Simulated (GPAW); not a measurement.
## MgO (P6_3mc): G0W0 on several meshes in GPAW

Aim: the GW shift of MgO (P6_3mc) against the k mesh.

Program: GPAW 26.7.0. Level of theory: LDA and many-body steps on it, plane waves. Results are calculated unless marked as measured.

## 1. The starting structure

Symmetry: P6_3mc, No. 186, hexagonal system. Conventional cell: a = 3.308 Å, b = 3.308 Å, c = 4.983 Å, α = 90.00°, β = 90.00°, γ = 120.00°. Nearest to Mg lie 4 O at 1.97 to 1.99 Å. Nearest to O lie 4 Mg at 1.97 to 1.99 Å. Farther neighbours and most contacts between anions are not listed.

As a file:

```xyz
4
Lattice="3.3078 0.0000 0.0000 -1.6539 2.8646 0.0000 0.0000 0.0000 4.9829" Properties=species:S:1:pos:R:3 pbc="T T T"
Mg    0.0000    1.9098    0.0108
Mg    1.6539    0.9549    2.5022
O     0.0000    1.9098    2.0053
O     1.6539    0.9549    4.4968
```

The cell and positions are those that the Materials Project relaxed with its own functionals (PBE, PBE+U or r2SCAN), kept fixed. This is not the form that MgO usually takes at ambient conditions.

## 2. Empty states on the mesh, 3×3×4 mesh, 168 bands

This step: GPAW 26.7.0; DFT, LDA, plane waves, PAW.

The sums over transitions need many empty states on a uniform mesh; this step solves for them.

File run.py:

```python
import json
import numpy as np
from gpaw.mpi import world
from gpaw import GPAW

calc = GPAW('gs.gpw').fixed_density(kpts={'size': (3, 3, 4), 'gamma': True},
    parallel={'domain': 1, 'band': 1},
    txt='nscf.txt')
calc.diagonalize_full_hamiltonian(nbands=168)
calc.write('full.gpw', mode='all')
res = {}
kpts = calc.get_ibz_k_points()
res['kpts'] = kpts
res['eigenvalues'] = [calc.get_eigenvalues(kpt=k) for k in range(len(kpts))]
res['n_electrons'] = calc.get_number_of_electrons()

if world.rank == 0:
    with open('result.json', 'w') as f:
        json.dump(res, f, default=lambda x: x.tolist())
```

Run with:

```console
$ mpirun -n 4 gpaw python run.py
```

Numbers of over 12 decimals in the logs are rounded to 6 here.

The log of the run:

```text
Diagonalizing LCAO Hamiltonian
Converting LCAO to pw mode
convergence criteria:
- Maximum integral of absolute [eigenst]ate change: 4e-08 eV^2 / valence electron
maximum number of iterations: 100

SCF iterations
|iter     |     time |      energy | eigst |  dens |
|iter:   1|  |             | +0.93 |       |
|iter:   2|  |             | -0.95 |       |
|iter:   3|  |             | -1.80 |       |
[...]
|iter:   7|  |             | -5.83 |       |
|iter:   8|  |             | -6.99 |       |
|iter:   9|  |             | -7.59c|       |
SCF steps: 9
  __  _  _
 | _ |_)|_||  |
 |__||  | ||/\| - 26.7.0

Input parameters:
  mode=PW(ecut=600.0),
  convergence={'density': 1e-06, 'bands': -3},
  gpts=array([20, 20, 30]),
  kpts=MonkhorstPack(size=(3, 3, 4), gamma=True),
  maxiter=100,
  nbands=24,
  occupations=Occupations(name='fermi-dirac', width=0.001, fixmagmom=False),
  parallel={'domain': 1, 'band': 1},
  xc=XC(name='LDA')
Matrix size: 1610x1610
# Writing to full.gpw (mode='all')
  [... matrices ...]

timing:  # [seconds]
  Total: 12.604  # ━━━━━━━━━━━━━━━━━━━━━━━━━━━━━━━━━━━━━━━━━━━━━━━━━━━━━━━━━━
```

Wall time 17 s (4 MPI ranks of Arm Neoverse V1, shared host); peak memory 1.5 GiB; 67 s of CPU time.

Numbers from this step:

```
gap                                                           : 3.366 eV
k of the valence top                                          : 0, 0, 0
k of the conduction bottom                                    : 0, 0, 0
least direct gap                                              : 3.366 eV
k points computed                                             : 10
lowest point of the top converged band, above the valence top : 118.0860 eV
```

On this mesh the gap is 3.366 eV.

## 3. 3×3×4

Now the one-shot GW correction: screening in the RPA, then the self-energy of the levels asked for.

This step: G0W0 on LDA, plane waves, PAW.

File run.py:

```python
import json
import numpy as np
from gpaw.mpi import world
from gpaw.response.g0w0 import G0W0

gw = G0W0('full.gpw',
    filename='gw',
    kpts=[0],
    bands=(14, 18),
    ecut=78,
    nbands=73,
    integrate_gamma='WS',
    ppa=True)
gw.calculate()
res = {mode: {k: v for k, v in r.items() if k != 'sigma_eskwn'}
       for mode, r in gw.all_results.items()}

if world.rank == 0:
    with open('result.json', 'w') as f:
        json.dump(res, f, default=lambda x: x.tolist())
```

Run with:

```console
$ mpirun -n 4 gpaw python run.py
```

The log of the run:

```text
Using integrator: PointIntegrator
FrequencyGridDescriptor(from 0.000+0.000j to 0.000+27.211j eV, 2 points)
Nonperiodic BCs:  [False False False]
Using integrator: PointIntegrator
FrequencyGridDescriptor(from 0.000+0.000j to 0.000+27.211j eV, 2 points)
Nonperiodic BCs:  [False False False]
  ___  _ _ _
 |   || | | |
 | | || | | |
 |__ ||_____|
 |___|

BZ k-points: Symmetries present (total): 6

  [... matrices ...]
36 k-points: 3 x 3 x 4 Monkhorst-Pack grid + [0.000000,0.000000,1/8]
10 k-points in the irreducible part of the Brillouin zone
       k-points in crystal coordinates                weights
   0:     0.00000000    0.00000000    0.00000000          1/36
   1:     0.00000000    0.00000000    0.25000000          2/36
   2:     0.00000000    0.00000000    0.50000000          1/36
   3:     0.33333333    0.00000000   -0.25000000          6/36
   4:     0.33333333    0.00000000    0.00000000          6/36
   5:     0.33333333    0.00000000    0.25000000          6/36
   6:     0.33333333    0.00000000    0.50000000          6/36
   7:     0.33333333    0.33333333    0.00000000          2/36
   8:     0.33333333    0.33333333    0.25000000          4/36
   9:     0.33333333    0.33333333    0.50000000          2/36

Distributing spins, k-points and bands (1 x 1 x 4) over 4 processes
Number of blocks: 1

Quasi particle states:
k-points (IBZ indices): [0]
Band range: (14, 18)
  [... matrices ...]
Computational parameters:
Plane wave cut-off: 78 eV
Number of bands: 73
Coulomb cutoff: None
Broadening: 0.1 eV

fxc modes: GW
Kernel: RPA
Using Godby-Needs plasmon-pole approximation:
  Fitting energy: i*E0, E0 = 1.000 Hartree
Summing all q:

Calculating screened Coulomb potential
No Coulomb truncation
FrequencyGridDescriptor(from 0.000+0.000j to 0.000+27.211j eV, 2 points)
Removing empty qpoint cache files...

Calculating chi0 body with:
    Ground state adapter containing:
    Number of spins: 1
    Number of kpoints: 36
    Number of irreducible kpoints: 10
    Number of completely occupied states: 16
    Number of partially occupied states: 16
    Occupied states memory: 2.9296875 M / cpu

    Linear response parametrization:
    q_c: [0.0, 0.0, 0.0]
    Number of frequency points: 2
    Planewave cutoff: 78.0
    Number of bands: 73
    Number of planewaves: 73
    Broadening (eta): 1e-06
    comm.size: 4
    kncomm.size: 4
    blockcomm.size: 1

    Memory estimate of potentially large arrays:
        chi0_wGG: 0.162628 M / cpu
Integrating chi0 body.

Symmetries of q_c:
    Direct symmetries (Uq -> q): 6
    Indirect symmetries (TUq -> q): 6
In total 12 allowed symmetries.

  [... matrices ...]
10 groups of equivalent kpoints. 72.222222% reduction.

Integral kind: response function
Integrating chi0 head and wings.

Symmetries of q_c:
    Direct symmetries (Uq -> q): 6
    Indirect symmetries (TUq -> q): 6
In total 12 allowed symmetries.

  [... matrices ...]
10 groups of equivalent kpoints. 72.222222% reduction.

Integral kind: response function wings

Calculating chi0 body with:
    Ground state adapter containing:
    Number of spins: 1
    Number of kpoints: 36
    Number of irreducible kpoints: 10
    Number of completely occupied states: 16
    Number of partially occupied states: 16
    Occupied states memory: 2.9296875 M / cpu

[... the further q-points ...]

Results:
f:      Occupation numbers
eps:     KS-eigenvalues [eV]
vxc:     KS vxc [eV]
exx:     Exact exchange [eV]
sigma:   Self-energies [eV]
dsigma:  Self-energy derivatives
Z:       Renormalization factors
qp:      QP-energies [eV]

k-point 0 (0): (0.000, 0.000, 0.000)                GW
band       f     eps     vxc     exx   sigma  dsigma       Z      qp
                                                                   GW
  14   1.000   1.672 -20.167 -25.715   4.398  -0.264   0.791   0.763
  15   1.000   2.127 -20.566 -25.853   4.289  -0.263   0.792   1.337
  16   0.000   5.493 -12.106  -7.659  -3.062  -0.174   0.852   6.674
  17   0.000  10.456 -11.774  -6.174  -3.684  -0.178   0.849  12.082
```

It took 14 s on 4 MPI ranks; peak memory 1.3 GiB.

Numbers from this step:

```
G0W0 gap on the points computed              : 5.336 eV
least direct G0W0 gap on the computed points : 5.336 eV
Z at the valence top                         : 0.7919
Z at the conduction bottom                   : 0.8520
starting gap on the mesh                     : 3.366 eV
k of the valence top                         : 0, 0, 0
k of the conduction bottom                   : 0, 0, 0
```

The gap on the mesh goes from 3.37 eV to 5.34 eV, a correction of +1.97 eV.

## 4. Empty states on the mesh, 3×3×2 mesh, 83 bands

This step: DFT, LDA, plane waves, PAW.

File run.py:

```python
import json
import numpy as np
from gpaw.mpi import world
from gpaw import GPAW

calc = GPAW('gs.gpw').fixed_density(kpts={'size': (3, 3, 2), 'gamma': True},
    nbands=96,
    convergence={'bands': 83},
    txt='nscf.txt')
calc.write('full.gpw', mode='all')
res = {}
kpts = calc.get_ibz_k_points()
res['kpts'] = kpts
res['eigenvalues'] = [calc.get_eigenvalues(kpt=k) for k in range(len(kpts))]
res['n_electrons'] = calc.get_number_of_electrons()

if world.rank == 0:
    with open('result.json', 'w') as f:
        json.dump(res, f, default=lambda x: x.tolist())
```

Run with:

```console
$ mpirun -n 4 gpaw python run.py
```

The log of the run:

```text
Diagonalizing LCAO Hamiltonian
Converting LCAO to pw mode
convergence criteria:
- Maximum integral of absolute [eigenst]ate change: 4e-08 eV^2 / valence electron
maximum number of iterations: 100

SCF iterations
|iter     |     time |      energy | eigst |  dens |
|iter:   1|  |             | +3.98 |       |
|iter:   2|  |             | +2.75 |       |
|iter:   3|  |             | +1.53 |       |
[...]
|iter:  10|  |             | -6.57 |       |
|iter:  11|  |             | -7.36 |       |
|iter:  12|  |             | -7.82c|       |
SCF steps: 12
  __  _  _
 | _ |_)|_||  |
 |__||  | ||/\| - 26.7.0

Input parameters:
  mode=PW(ecut=600.0),
  convergence={'bands': 83},
  gpts=array([20, 20, 30]),
  kpts=MonkhorstPack(size=(3, 3, 2), gamma=True),
  maxiter=100,
  nbands=96,
  occupations=Occupations(name='fermi-dirac', width=0.001, fixmagmom=False),
  parallel={},
  xc=XC(name='LDA')
# Writing to full.gpw (mode='all')
  [... matrices ...]

timing:  # [seconds]
  Total: 0.043  # ━━━━━━━━━━━━━━━━━━━━━━━━━━━━━━━━━━━━━━━━━━━━━━━━━━━━━━━━━━━
```

Wall time 8.1 s (4 MPI ranks); peak memory 0.76 GiB; 32 s of CPU time.

This step gave:

| Item | Value |
| --- | --- |
| gap | 3.366 eV |
| k of the valence top | 0, 0, 0 |
| k of the conduction bottom | 0, 0, 0 |
| least direct gap | 3.366 eV |
| k points computed | 6 |
| lowest point of the top converged band, above the valence top | 66.9341 eV |

On this mesh the gap is 3.366 eV.

## 5. 3×3×2

This step: G0W0 on LDA, plane waves, PAW.

File run.py:

```python
import json
import numpy as np
from gpaw.mpi import world
from gpaw.response.g0w0 import G0W0

gw = G0W0('full.gpw',
    filename='gw',
    kpts=[0],
    bands=(14, 18),
    ecut=78,
    nbands=73,
    integrate_gamma='WS',
    ppa=True)
gw.calculate()
res = {mode: {k: v for k, v in r.items() if k != 'sigma_eskwn'}
       for mode, r in gw.all_results.items()}

if world.rank == 0:
    with open('result.json', 'w') as f:
        json.dump(res, f, default=lambda x: x.tolist())
```

Run with:

```console
$ mpirun -n 4 gpaw python run.py
```

The log of the run:

```text
Using integrator: PointIntegrator
FrequencyGridDescriptor(from 0.000+0.000j to 0.000+27.211j eV, 2 points)
Nonperiodic BCs:  [False False False]
Using integrator: PointIntegrator
FrequencyGridDescriptor(from 0.000+0.000j to 0.000+27.211j eV, 2 points)
Nonperiodic BCs:  [False False False]
  ___  _ _ _
 |   || | | |
 | | || | | |
 |__ ||_____|
 |___|

BZ k-points: Symmetries present (total): 6

  [... matrices ...]
18 k-points: 3 x 3 x 2 Monkhorst-Pack grid + [0.000000,0.000000,1/4]
6 k-points in the irreducible part of the Brillouin zone
       k-points in crystal coordinates                weights
   0:     0.00000000    0.00000000    0.00000000          1/18
   1:     0.00000000    0.00000000    0.50000000          1/18
   2:     0.33333333    0.00000000    0.00000000          6/18
   3:     0.33333333    0.00000000    0.50000000          6/18
   4:     0.33333333    0.33333333    0.00000000          2/18
   5:     0.33333333    0.33333333    0.50000000          2/18

Distributing spins, k-points and bands (1 x 1 x 4) over 4 processes
Number of blocks: 1

Quasi particle states:
k-points (IBZ indices): [0]
Band range: (14, 18)
  [... matrices ...]
Computational parameters:
Plane wave cut-off: 78 eV
Number of bands: 73
Coulomb cutoff: None
Broadening: 0.1 eV

fxc modes: GW
Kernel: RPA
Using Godby-Needs plasmon-pole approximation:
  Fitting energy: i*E0, E0 = 1.000 Hartree
Summing all q:

Calculating screened Coulomb potential
No Coulomb truncation
FrequencyGridDescriptor(from 0.000+0.000j to 0.000+27.211j eV, 2 points)
Removing empty qpoint cache files...

Calculating chi0 body with:
    Ground state adapter containing:
    Number of spins: 1
    Number of kpoints: 18
    Number of irreducible kpoints: 6
    Number of completely occupied states: 16
    Number of partially occupied states: 16
    Occupied states memory: 2.9296875 M / cpu

    Linear response parametrization:
    q_c: [0.0, 0.0, 0.0]
    Number of frequency points: 2
    Planewave cutoff: 78.0
    Number of bands: 73
    Number of planewaves: 73
    Broadening (eta): 1e-06
    comm.size: 4
    kncomm.size: 4
    blockcomm.size: 1

    Memory estimate of potentially large arrays:
        chi0_wGG: 0.162628 M / cpu
Integrating chi0 body.

Symmetries of q_c:
    Direct symmetries (Uq -> q): 6
    Indirect symmetries (TUq -> q): 6
In total 12 allowed symmetries.

  [... matrices ...]
6 groups of equivalent kpoints. 66.666667% reduction.

Integral kind: response function
Integrating chi0 head and wings.

Symmetries of q_c:
    Direct symmetries (Uq -> q): 6
    Indirect symmetries (TUq -> q): 6
In total 12 allowed symmetries.

  [... matrices ...]
6 groups of equivalent kpoints. 66.666667% reduction.

Integral kind: response function wings

Calculating chi0 body with:
    Ground state adapter containing:
    Number of spins: 1
    Number of kpoints: 18
    Number of irreducible kpoints: 6
    Number of completely occupied states: 16
    Number of partially occupied states: 16
    Occupied states memory: 2.9296875 M / cpu

[... the further q-points ...]

Results:
f:      Occupation numbers
eps:     KS-eigenvalues [eV]
vxc:     KS vxc [eV]
exx:     Exact exchange [eV]
sigma:   Self-energies [eV]
dsigma:  Self-energy derivatives
Z:       Renormalization factors
qp:      QP-energies [eV]

k-point 0 (0): (0.000, 0.000, 0.000)                GW
band       f     eps     vxc     exx   sigma  dsigma       Z      qp
                                                                   GW
  14   1.000   1.672 -20.167 -25.712   4.410  -0.266   0.790   0.776
  15   1.000   2.127 -20.566 -25.939   4.361  -0.265   0.791   1.327
  16   0.000   5.493 -12.106  -7.583  -3.135  -0.176   0.850   6.673
  17   0.000  10.456 -11.774  -6.175  -3.703  -0.180   0.848  12.062
```

It took 6.8 s on 4 MPI ranks; peak memory 1 GiB.

This step gave:

```yaml
g0w0_gap_on_the_points_computed: 5.346 eV
least_direct_g0w0_gap_on_the_computed_points: 5.346 eV
z_at_the_valence_top: 0.7905
z_at_the_conduction_bottom: 0.8500
starting_gap_on_the_mesh: 3.366 eV
k_of_the_valence_top: 0, 0, 0
k_of_the_conduction_bottom: 0, 0, 0
```

Against G0W0 in GPAW (3×3×4 mesh, 73 bands, screening to 78 eV, Godby-Needs plasmon pole), the gap moves by +0.010 eV.

## 6. The runs together

Times are wall times on 4 MPI ranks of Arm Neoverse V1, shared host, good to a factor of about two.

| run | mesh | bands | screening cutoff (eV) | DFT gap (eV) | gap on the mesh (eV) | direct (eV) | time |
| --- | --- | --- | --- | --- | --- | --- | --- |
| 3×3×4 | 3×3×4 | 73 | 78 | 3.366 | 5.336 | 5.336 | 14 s |
| 3×3×2 | 3×3×2 | 73 | 78 | 3.366 | 5.346 | 5.346 | 6.8 s |

## 7. Results

| Property | Result |
| --- | --- |
| 3×3×4 | 5.336 eV |
| 3×3×2 | 5.346 eV |
| known limits | not at the basis limit; coarse k mesh |

What this shows: 3×3×2: +0.010 eV against 3×3×4. Bands and cutoff are finite, so the gap is not at the basis limit. The miss can reach some tenths of an eV and take either sign; the mesh is an error of its own. These stock PAW sets were not made for GW. In the G0W0 runs levels were corrected at 1 k point alone, so a gap called «on the mesh» is the least over those, and an edge elsewhere would be missed. The 3×3×4 mesh is coarse for this cell, which bears on the long-range parts of exchange and screening.

[Paths, hosts, dates, memory and timing lines, banners, echoed tables and standing remarks are left out of the program output.]

[Logs are printed without paths, hosts, clocks, repeated set-up lines and the standing remarks that a program may print on its own settings, such as how far it seeks lower states.]

[Runs of the session that timed out or met a known fault of the program may be left out.]

[Hosts, paths, dates, database ids (printed as entryN), source tags and the programs' standing remarks are cut or masked in the printed files.]
